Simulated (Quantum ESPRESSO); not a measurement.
# Energy-loss spectra of AlN at finite momentum

What would EELS show for AlN at finite q?

Main program and level: Quantum ESPRESSO 7.5; DFT, PBE, plane waves with norm-conserving potentials (PseudoDojo), scalar-relativistic, Liouville-Lanczos linear response at finite momentum transfer.

## 1. Set-up

It takes space group F-43m (No. 216, cubic). The conventional cell has a = 4.368 Å, b = 4.368 Å, c = 4.368 Å, α = 90.00°, β = 90.00°, γ = 90.00°. Nearest to Al lie 4 N at 1.89 Å. N has 4 Al at 1.89 Å nearest. Farther neighbours and most contacts between anions are not listed.

## 2. Ground state

First the ground state: is it a metal or has it a gap?

This step: DFT, PBE, plane waves with norm-conserving potentials (PseudoDojo), scalar-relativistic, ground state (Quantum ESPRESSO 7.5).

scf.in reads:

```
&control
  calculation = 'scf'
  prefix = 'x'
  outdir = './tmp'
  pseudo_dir = './'
  verbosity = 'high'
/
&system
  ibrav = 0
  nat = 2
  ntyp = 2
  ecutwfc = 90
  occupations = 'smearing'
  smearing = 'fd'
  degauss = 0.003675
  nbnd = 8
/
&electrons
  conv_thr = 1e-09
  electron_maxstep = 100
/
ATOMIC_SPECIES
  Al 1.0 Al.upf
  N 1.0 N.upf
CELL_PARAMETERS angstrom
  0.000000000000 2.183993559600 2.183993559600
  2.183993559600 0.000000000000 2.183993559600
  2.183993559600 2.183993559600 0.000000000000
ATOMIC_POSITIONS crystal
  Al 0.000000000000 0.000000000000 0.000000000000
  N 0.250000000000 0.250000000000 0.250000000000
K_POINTS automatic
  9 9 9 0 0 0
```

Command:

```bash
$ mpirun -n 4 pw.x -nk 4 -in scf.in
```

Output:

```text
for quantum simulation of materials; please cite

     using ibrav=0 with symmetry is DISCOURAGED, use correct ibrav instead

     G-vector sticks info
     --------------------
     sticks:   dense  smooth     PW     G-vecs:    dense   smooth      PW
     Sum         847     847    253                16361    16361    2733

     Using Slab Decomposition

     bravais-lattice index     =            0
     lattice parameter (alat)  =       5.8367  a.u.
[...]
hartree contribution      =       5.64208745 Ry
     xc contribution           =      -8.49792399 Ry
     ewald contribution        =     -21.79995921 Ry

     convergence has been achieved in  12 iterations

     XML data file, charge density, pseudopotentials, collected wavefunctions

                                        0.00s GPU  (     365 calls)

=------------------------------------------------------------------------------=
   JOB DONE.
=------------------------------------------------------------------------------=
[key lines of the parts left out:]
!    total energy              =     -25.58525224 Ry
the Fermi energy is     9.2339 ev
```

Elapsed: 3.1 s, on 4 MPI ranks of Arm Neoverse V2, shared host; peak memory 0.06 GiB; 12 s of CPU time.

Read-outs, printed or worked out from the files:

```
total energy           : -25.59 Ry
gap on the k-mesh      : 3.508 eV
direct gap on the mesh : 4.192 eV
```

There is a gap, 3.51 eV on this mesh (points off the mesh can give less).

## 3. Ground state with the final occupations

With the gap or the metal settled, the ground state is repeated with the fitting occupations, and the later steps take its density.

Edit scf.in of step 2 so:

```diff
@@ -12,6 +12,3 @@
   ecutwfc = 90
-  occupations = 'smearing'
-  smearing = 'fd'
-  degauss = 0.003675
-  nbnd = 8
+  occupations = 'fixed'
 /
```

Command:

```bash
$ mpirun -n 4 pw.x -nk 4 -in scf.in
```

Output:

```text
[banner, memory and clock lines left out]

     using ibrav=0 with symmetry is DISCOURAGED, use correct ibrav instead

     G-vector sticks info

     bravais-lattice index     =            0
     lattice parameter (alat)  =       5.8367  a.u.
     unit-cell volume          =     140.5985 (a.u.)^3
     number of atoms/cell      =            2
     number of atomic types    =            2
     number of electrons       =         8.00
     number of Kohn-Sham states=            4
[...]
!    total energy              =     -25.58525224 Ry
     estimated scf accuracy    <          1.2E-10 Ry

     The total energy is the sum of the following terms:
     one-electron contribution =      -0.92947582 Ry
     hartree contribution      =       5.64211342 Ry
     xc contribution           =      -8.49793063 Ry
     ewald contribution        =     -21.79995921 Ry

     convergence has been achieved in  26 iterations

     XML data file, charge density, pseudopotentials, collected wavefunctions

                                        0.00s GPU  (     813 calls)
```

The job ended after 4.3 s (4 MPI ranks; peak memory 0.05 GiB; 17 s of CPU time).

## 4. Loss function, TDDFT

At finite momentum transfer the loss function −Im 1/ε shows plasmons and single-particle transitions.

This step: DFT, PBE, plane waves with norm-conserving potentials (PseudoDojo), scalar-relativistic, Liouville-Lanczos linear response at finite momentum transfer (Quantum ESPRESSO 7.5).

eels.in reads:

```
&lr_input
  prefix = 'x'
  outdir = './tmp'
  restart = .false.
/
&lr_control
  calculator = 'lanczos'
  itermax = 300
  q1 = 0.14747
  q2 = 0.0
  q3 = 0.0
  approximation = 'TDDFT'
  pseudo_hermitian = .true.
/
```

spectrum.in reads:

```
&lr_input
  prefix = 'x'
  outdir = './tmp'
  eels = .true.
  itermax0 = 300
  itermax = 20000
  extrapolation = 'osc'
  epsil = 0.02205
  units = 1
  start = 0.0
  end = 40
  increment = 0.08
/
```

Command:

```bash
$ mpirun -n 4 turbo_eels.x -nk 4 -in eels.in
$ turbo_spectrum.x -in spectrum.in
```

Output:

```text
[banner, memory and clock lines left out]

     IMPORTANT: XC functional enforced from input :
     Exchange-correlation= PBE
                           (   1   4   3   4   0   0   0)
     Any further DFT definition will be discarded

     G-vector sticks info

     I. Timrov, N. Vast, R. Gebauer, and S. Baroni,
     Electron energy loss and inelastic x-ray scattering cross sections
     from time-dependent density-functional perturbation theory
     Phys. Rev. B 88, 064301 (2013); ibid. 91, 139901 (2015).

     I. Timrov, N. Vast, R. Gebauer, and S. Baroni,
     to time-dependent density-functional perturbation theory
     Comp. Phys. Commun. 196, 460 (2015).

     O. Motornyi, N. Vast, I. Timrov, O. Baseggio, S. Baroni, and A. Dal Corso
     Electron energy loss spectroscopy of bulk gold with ultrasoft
     pseudopotentials and the Liouville-Lanczos method
     Phys. Rev. B  102, 035156 (2020).

     Using the TDDFT approximation

     Transferred momentum: q = (   0.14747   0.00000   0.00000  ) in units 2*pi/a

     G-vector sticks info

     bravais-lattice index     =            0
     lattice parameter (alat)  =       5.8367  a.u.
     unit-cell volume          =     140.5985 (a.u.)^3
     number of atoms/cell      =            2
     number of atomic types    =            2
     number of electrons       =         8.00
     number of Kohn-Sham states=            4
     kinetic-energy cutoff     =      90.0000  Ry
     charge density cutoff     =     360.0000  Ry
     Exchange-correlation= PBE
                           (   1   4   3   4   0   0   0)

     celldm(1)=   5.836671  celldm(2)=   0.000000  celldm(3)=   0.000000
     celldm(4)=   0.000000  celldm(5)=   0.000000  celldm(6)=   0.000000

     crystal axes: (cart. coord. in units of alat)
               a(1) = (   0.000000   0.707107   0.707107 )
               a(2) = (   0.707107   0.000000   0.707107 )
               a(3) = (   0.707107   0.707107   0.000000 )

     reciprocal axes: (cart. coord. in units 2 pi/alat)
               b(1) = ( -0.707107  0.707107  0.707107 )
               b(2) = (  0.707107 -0.707107  0.707107 )
               b(3) = (  0.707107  0.707107 -0.707107 )

     ./Al.upf
     Pseudo is Norm-conserving + core correction, Zval =  3.0
     Generated using ONCVPSP code by D. R. Hamann
     Using radial grid of 1876 points,  6 beta functions with:
                l(1) =   0
                l(2) =   0
                l(3) =   1
                l(4) =   1
                l(5) =   2
                l(6) =   2

     ./N.upf
     Pseudo is Norm-conserving + core correction, Zval =  5.0
     Generated using ONCVPSP code by D. R. Hamann
     Using radial grid of 1058 points,  4 beta functions with:
                l(1) =   0
                l(2) =   0
                l(3) =   1
                l(4) =   1

     atomic species   valence    mass     pseudopotential
     Al                3.00     1.00000     Al( 1.00)
     N                 5.00     1.00000     N ( 1.00)

     24 Sym. Ops. (no inversion) found

   Cartesian axes

     site n.     atom                  positions (alat units)
         1        Al     tau(   1) = (   0.0000000   0.0000000   0.0000000  )
         2        N      tau(   2) = (   0.3535534   0.3535534   0.3535534  )

     number of k points=   450

     Number of k-points >= 100: set verbosity='high' to print them.

     Dense  grid:    16361 G-vectors     FFT dimensions: (  36,  36,  36)

     The potential is recalculated from file :

     Starting wfcs are    8 atomic wfcs

     Band Structure Calculation
     Davidson diagonalization with overlap

     ethr =  1.00E-11,  avg # of iterations = 14.2

     End of band structure calculation

     Number of k-points >= 100: set verbosity='high' to print the bands.

     highest occupied level (ev):     6.9569

     XML data file, pseudopotentials, collected wavefunctions

     bravais-lattice index     =            0
     lattice parameter (a_0)   =       5.8367  a.u.
     unit-cell volume          =     140.5985 (a.u.)^3
     number of atoms/cell      =            2
     number of atomic types    =            2
     kinetic-energy cut-off    =      90.0000  Ry
     charge density cut-off    =     360.0000  Ry
     Exchange-correlation= PBE
                           (   1   4   3   4   0   0   0)

     celldm(1)=    5.83667  celldm(2)=    0.00000  celldm(3)=    0.00000
     celldm(4)=    0.00000  celldm(5)=    0.00000  celldm(6)=    0.00000

     crystal axes: (cart. coord. in units of a_0)
               a(1) = (  0.0000  0.7071  0.7071 )
               a(2) = (  0.7071  0.0000  0.7071 )
               a(3) = (  0.7071  0.7071  0.0000 )

     reciprocal axes: (cart. coord. in units 2 pi/a_0)
               b(1) = ( -0.7071  0.7071  0.7071 )
               b(2) = (  0.7071 -0.7071  0.7071 )
               b(3) = (  0.7071  0.7071 -0.7071 )

     Atoms inside the unit cell:

   Cartesian axes

     site n.  atom      mass           positions (a_0 units)
        1     Al      1.0000   tau( 1) = (    0.00000    0.00000    0.00000  )
        2     N       1.0000   tau( 2) = (    0.35355    0.35355    0.35355  )

      4 Sym.Ops. (no q -> -q+G )

                                    s                        frac. trans.

      isym =  1     identity

 cryst.   s( 1) = (     1          0          0      )
                  (     0          1          0      )
                  (     0          0          1      )

 cart.    s( 1) = (  1.0000000 -0.0000000  0.0000000 )
                  ( -0.0000000  1.0000000  0.0000000 )
                  ( -0.0000000  0.0000000  1.0000000 )

 cryst.   s( 2) = (    -1          0          0      )
                  (    -1          0          1      )
                  (    -1          1          0      )

 cart.    s( 2) = (  1.0000000  0.0000000 -0.0000000 )
                  ( -0.0000000 -1.0000000 -0.0000000 )
                  ( -0.0000000 -0.0000000 -1.0000000 )

 cryst.   s( 3) = (    -1          0          0      )
                  (    -1          1          0      )
                  (    -1          0          1      )

 cart.    s( 3) = (  1.0000000 -0.0000000  0.0000000 )
                  ( -0.0000000 -0.0000000 -1.0000000 )
                  ( -0.0000000 -1.0000000 -0.0000000 )

 cryst.   s( 4) = (     1          0          0      )
                  (     0          0          1      )
                  (     0          1          0      )

 cart.    s( 4) = (  1.0000000  0.0000000 -0.0000000 )
                  ( -0.0000000  0.0000000  1.0000000 )
                  ( -0.0000000  1.0000000  0.0000000 )

     G cutoff =  310.6513  (  16361 G-vectors)     FFT grid: ( 36, 36, 36)
     number of k points=   450
                       cart. coord. in units 2pi/a_0
        k(    1) = (   0.0000000   0.0000000   0.0000000), wk =   0.0027435
        k(    2) = (   0.1474700   0.0000000   0.0000000), wk =   0.0000000
        k(    3) = (   0.0785674   0.0785674  -0.0785674), wk =   0.0054870
        k(    4) = (   0.2260374   0.0785674  -0.0785674), wk =   0.0000000
        k(    5) = (   0.1571348   0.1571348  -0.1571348), wk =   0.0054870
        k(    6) = (   0.3046048   0.1571348  -0.1571348), wk =   0.0000000
        k(    7) = (   0.2357023   0.2357023  -0.2357023), wk =   0.0054870
        k(    8) = (   0.3831723   0.2357023  -0.2357023), wk =   0.0000000
        k(    9) = (   0.3142697   0.3142697  -0.3142697), wk =   0.0054870
        k(   10) = (   0.4617397   0.3142697  -0.3142697), wk =   0.0000000
        k(   11) = (   0.1571348   0.0000000  -0.0000000), wk =   0.0027435
        k(   12) = (   0.3046048   0.0000000  -0.0000000), wk =   0.0000000
        k(   13) = (   0.2357023   0.0785674  -0.0785674), wk =   0.0054870
        k(   14) = (   0.3831723   0.0785674  -0.0785674), wk =   0.0000000
        k(   15) = (   0.3142697   0.1571348  -0.1571348), wk =   0.0054870
        k(   16) = (   0.4617397   0.1571348  -0.1571348), wk =   0.0000000
[...]
k(  443) = (   0.3928371   0.7071068   0.0785674), wk =   0.0109739
        k(  444) = (   0.5403071   0.7071068   0.0785674), wk =   0.0000000
        k(  445) = (   0.7071068  -0.0785674  -0.3928371), wk =   0.0109739
        k(  446) = (   0.8545768  -0.0785674  -0.3928371), wk =   0.0000000
        k(  447) = (  -0.7071068   0.0785674  -0.3928371), wk =   0.0109739
        k(  448) = (  -0.5596368   0.0785674  -0.3928371), wk =   0.0000000
        k(  449) = (   0.0785674  -0.3928371  -0.7071068), wk =   0.0109739
        k(  450) = (   0.2260374  -0.3928371  -0.7071068), wk =   0.0000000

     ./Al.upf
     Pseudo is Norm-conserving + core correction, Zval =  3.0
     Generated using ONCVPSP code by D. R. Hamann
     Using radial grid of 1876 points,  6 beta functions with:
                l(1) =   0
                l(2) =   0
                l(3) =   1
                l(4) =   1
                l(5) =   2
                l(6) =   2

     ./N.upf
     Pseudo is Norm-conserving + core correction, Zval =  5.0
     Generated using ONCVPSP code by D. R. Hamann
     Using radial grid of 1058 points,  4 beta functions with:
                l(1) =   0
                l(2) =   0
                l(3) =   1
                l(4) =   1

     LANCZOS LINEAR-RESPONSE SPECTRUM CALCULATION

     Using the pseudo-Hermitian Lanczos algorithm

     Number of Lanczos iterations =    300

     Lanczos iteration:      1
     alpha(00000001)=  0.000000
     beta (00000001)=  0.319007
     gamma(00000001)=  0.319007
     z1=       1  0.000000000000000E+00  0.000000000000000E+00

     Lanczos iteration:      2
     alpha(00000002)=  0.000000
     beta (00000002)=  5.774783
     gamma(00000002)=  5.774783
     z1=       1  0.552414530841317E-01 -0.777459059936043E-17

     Lanczos iteration:      3
     alpha(00000003)=  0.000000
     beta (00000003)= 28.720707
     gamma(00000003)= 28.720707
     z1=       1  0.000000000000000E+00  0.000000000000000E+00

     Lanczos iteration:      4
     alpha(00000004)=  0.000000
     beta (00000004)= 38.933400
     gamma(00000004)= 38.933400
     z1=       1 -0.407509644997783E-01 -0.127561040138226E-15

     Lanczos iteration:      5
     alpha(00000005)=  0.000000
     beta (00000005)= 40.364889
     gamma(00000005)= 40.364889
     z1=       1  0.000000000000000E+00  0.000000000000000E+00

     Lanczos iteration:      6
     alpha(00000006)=  0.000000
     beta (00000006)= 48.167123
     gamma(00000006)= 48.167123
     z1=       1  0.341500196279210E-01  0.257742615753981E-15

     Lanczos iteration:      7
     alpha(00000007)=  0.000000
     beta (00000007)= 45.354039
     gamma(00000007)= 45.354039
     z1=       1  0.000000000000000E+00  0.000000000000000E+00

     Lanczos iteration:      8
     alpha(00000008)=  0.000000
     beta (00000008)= 50.127226
     gamma(00000008)= 50.127226
     z1=       1 -0.308982054797228E-01 -0.416644543302552E-15

     Lanczos iteration:      9
     alpha(00000009)=  0.000000
     beta (00000009)= 45.158834
     gamma(00000009)= 45.158834
     z1=       1  0.000000000000000E+00  0.000000000000000E+00

     Lanczos iteration:     10
     alpha(00000010)=  0.000000
     beta (00000010)= 42.496884
     gamma(00000010)= 42.496884
     z1=       1  0.328336287322394E-01  0.704452189028004E-15

[... 280 further cycles ...]
     Lanczos iteration:    291
     alpha(00000291)=  0.000000
     beta (00000291)= 44.879557
     gamma(00000291)= 44.879557
     z1=       1  0.000000000000000E+00  0.000000000000000E+00

     Lanczos iteration:    292
     alpha(00000292)=  0.000000
     beta (00000292)= 45.318584
     gamma(00000292)= 45.318584
     z1=       1 -0.315383294875377E-02 -0.199721517468265E-14

     Lanczos iteration:    293
     alpha(00000293)=  0.000000
     beta (00000293)= 44.872812
     gamma(00000293)= 44.872812
     z1=       1  0.000000000000000E+00  0.000000000000000E+00

     Lanczos iteration:    294
     alpha(00000294)=  0.000000
     beta (00000294)= 45.010026
     gamma(00000294)= 45.010026
     z1=       1  0.314421848458548E-02  0.233543543052129E-14

     Lanczos iteration:    295
     alpha(00000295)=  0.000000
     beta (00000295)= 45.098635
     gamma(00000295)= 45.098635
     z1=       1  0.000000000000000E+00  0.000000000000000E+00

     Lanczos iteration:    296
     alpha(00000296)=  0.000000
     beta (00000296)= 45.232368
     gamma(00000296)= 45.232368
     z1=       1 -0.313492248371173E-02 -0.266098153237017E-14

     Lanczos iteration:    297
     alpha(00000297)=  0.000000
     beta (00000297)= 44.847956
     gamma(00000297)= 44.847956
     z1=       1  0.000000000000000E+00  0.000000000000000E+00

     Lanczos iteration:    298
     alpha(00000298)=  0.000000
     beta (00000298)= 45.335710
     gamma(00000298)= 45.335710
     z1=       1  0.310119482519688E-02  0.295631735712227E-14

     Lanczos iteration:    299
     alpha(00000299)=  0.000000
     beta (00000299)= 44.910537
     gamma(00000299)= 44.910537
     z1=       1  0.000000000000000E+00  0.000000000000000E+00

     Lanczos iteration:    300
     alpha(00000300)=  0.000000
     beta (00000300)= 45.167264
     gamma(00000300)= 45.167264
     z1=       1 -0.308356795976658E-02 -0.325778887678605E-14
     End of Lanczos iterations

     Finished linear response calculation...

                                        0.00s GPU  (     150 calls)
                                        0.00s GPU  (    8550 calls)

     US routines

     EELS routines
                                        0.00s GPU  (     150 calls)
```

Wall time 1.8 min (4 MPI ranks); peak memory 0.13 GiB; 7 min of CPU time.

Numbers from this step:

| Quantity | Value |
| --- | --- |
| f-sum rule violated by | 32.02 % |
| centre of weight of the strongest loss peak in the window | 21.56 eV |

(Part 1 of 2 ends here.)

[Machine, clock, banner and «Message from routine» lines are left out of the logs.]

[Logs are printed without paths, hosts, clocks, repeated set-up lines and the standing remarks that a program may print on its own settings, such as how far it seeks lower states.]

[Hosts, paths, dates, database ids (printed as entryN), source tags and the programs' standing remarks are cut or masked in the printed files.]
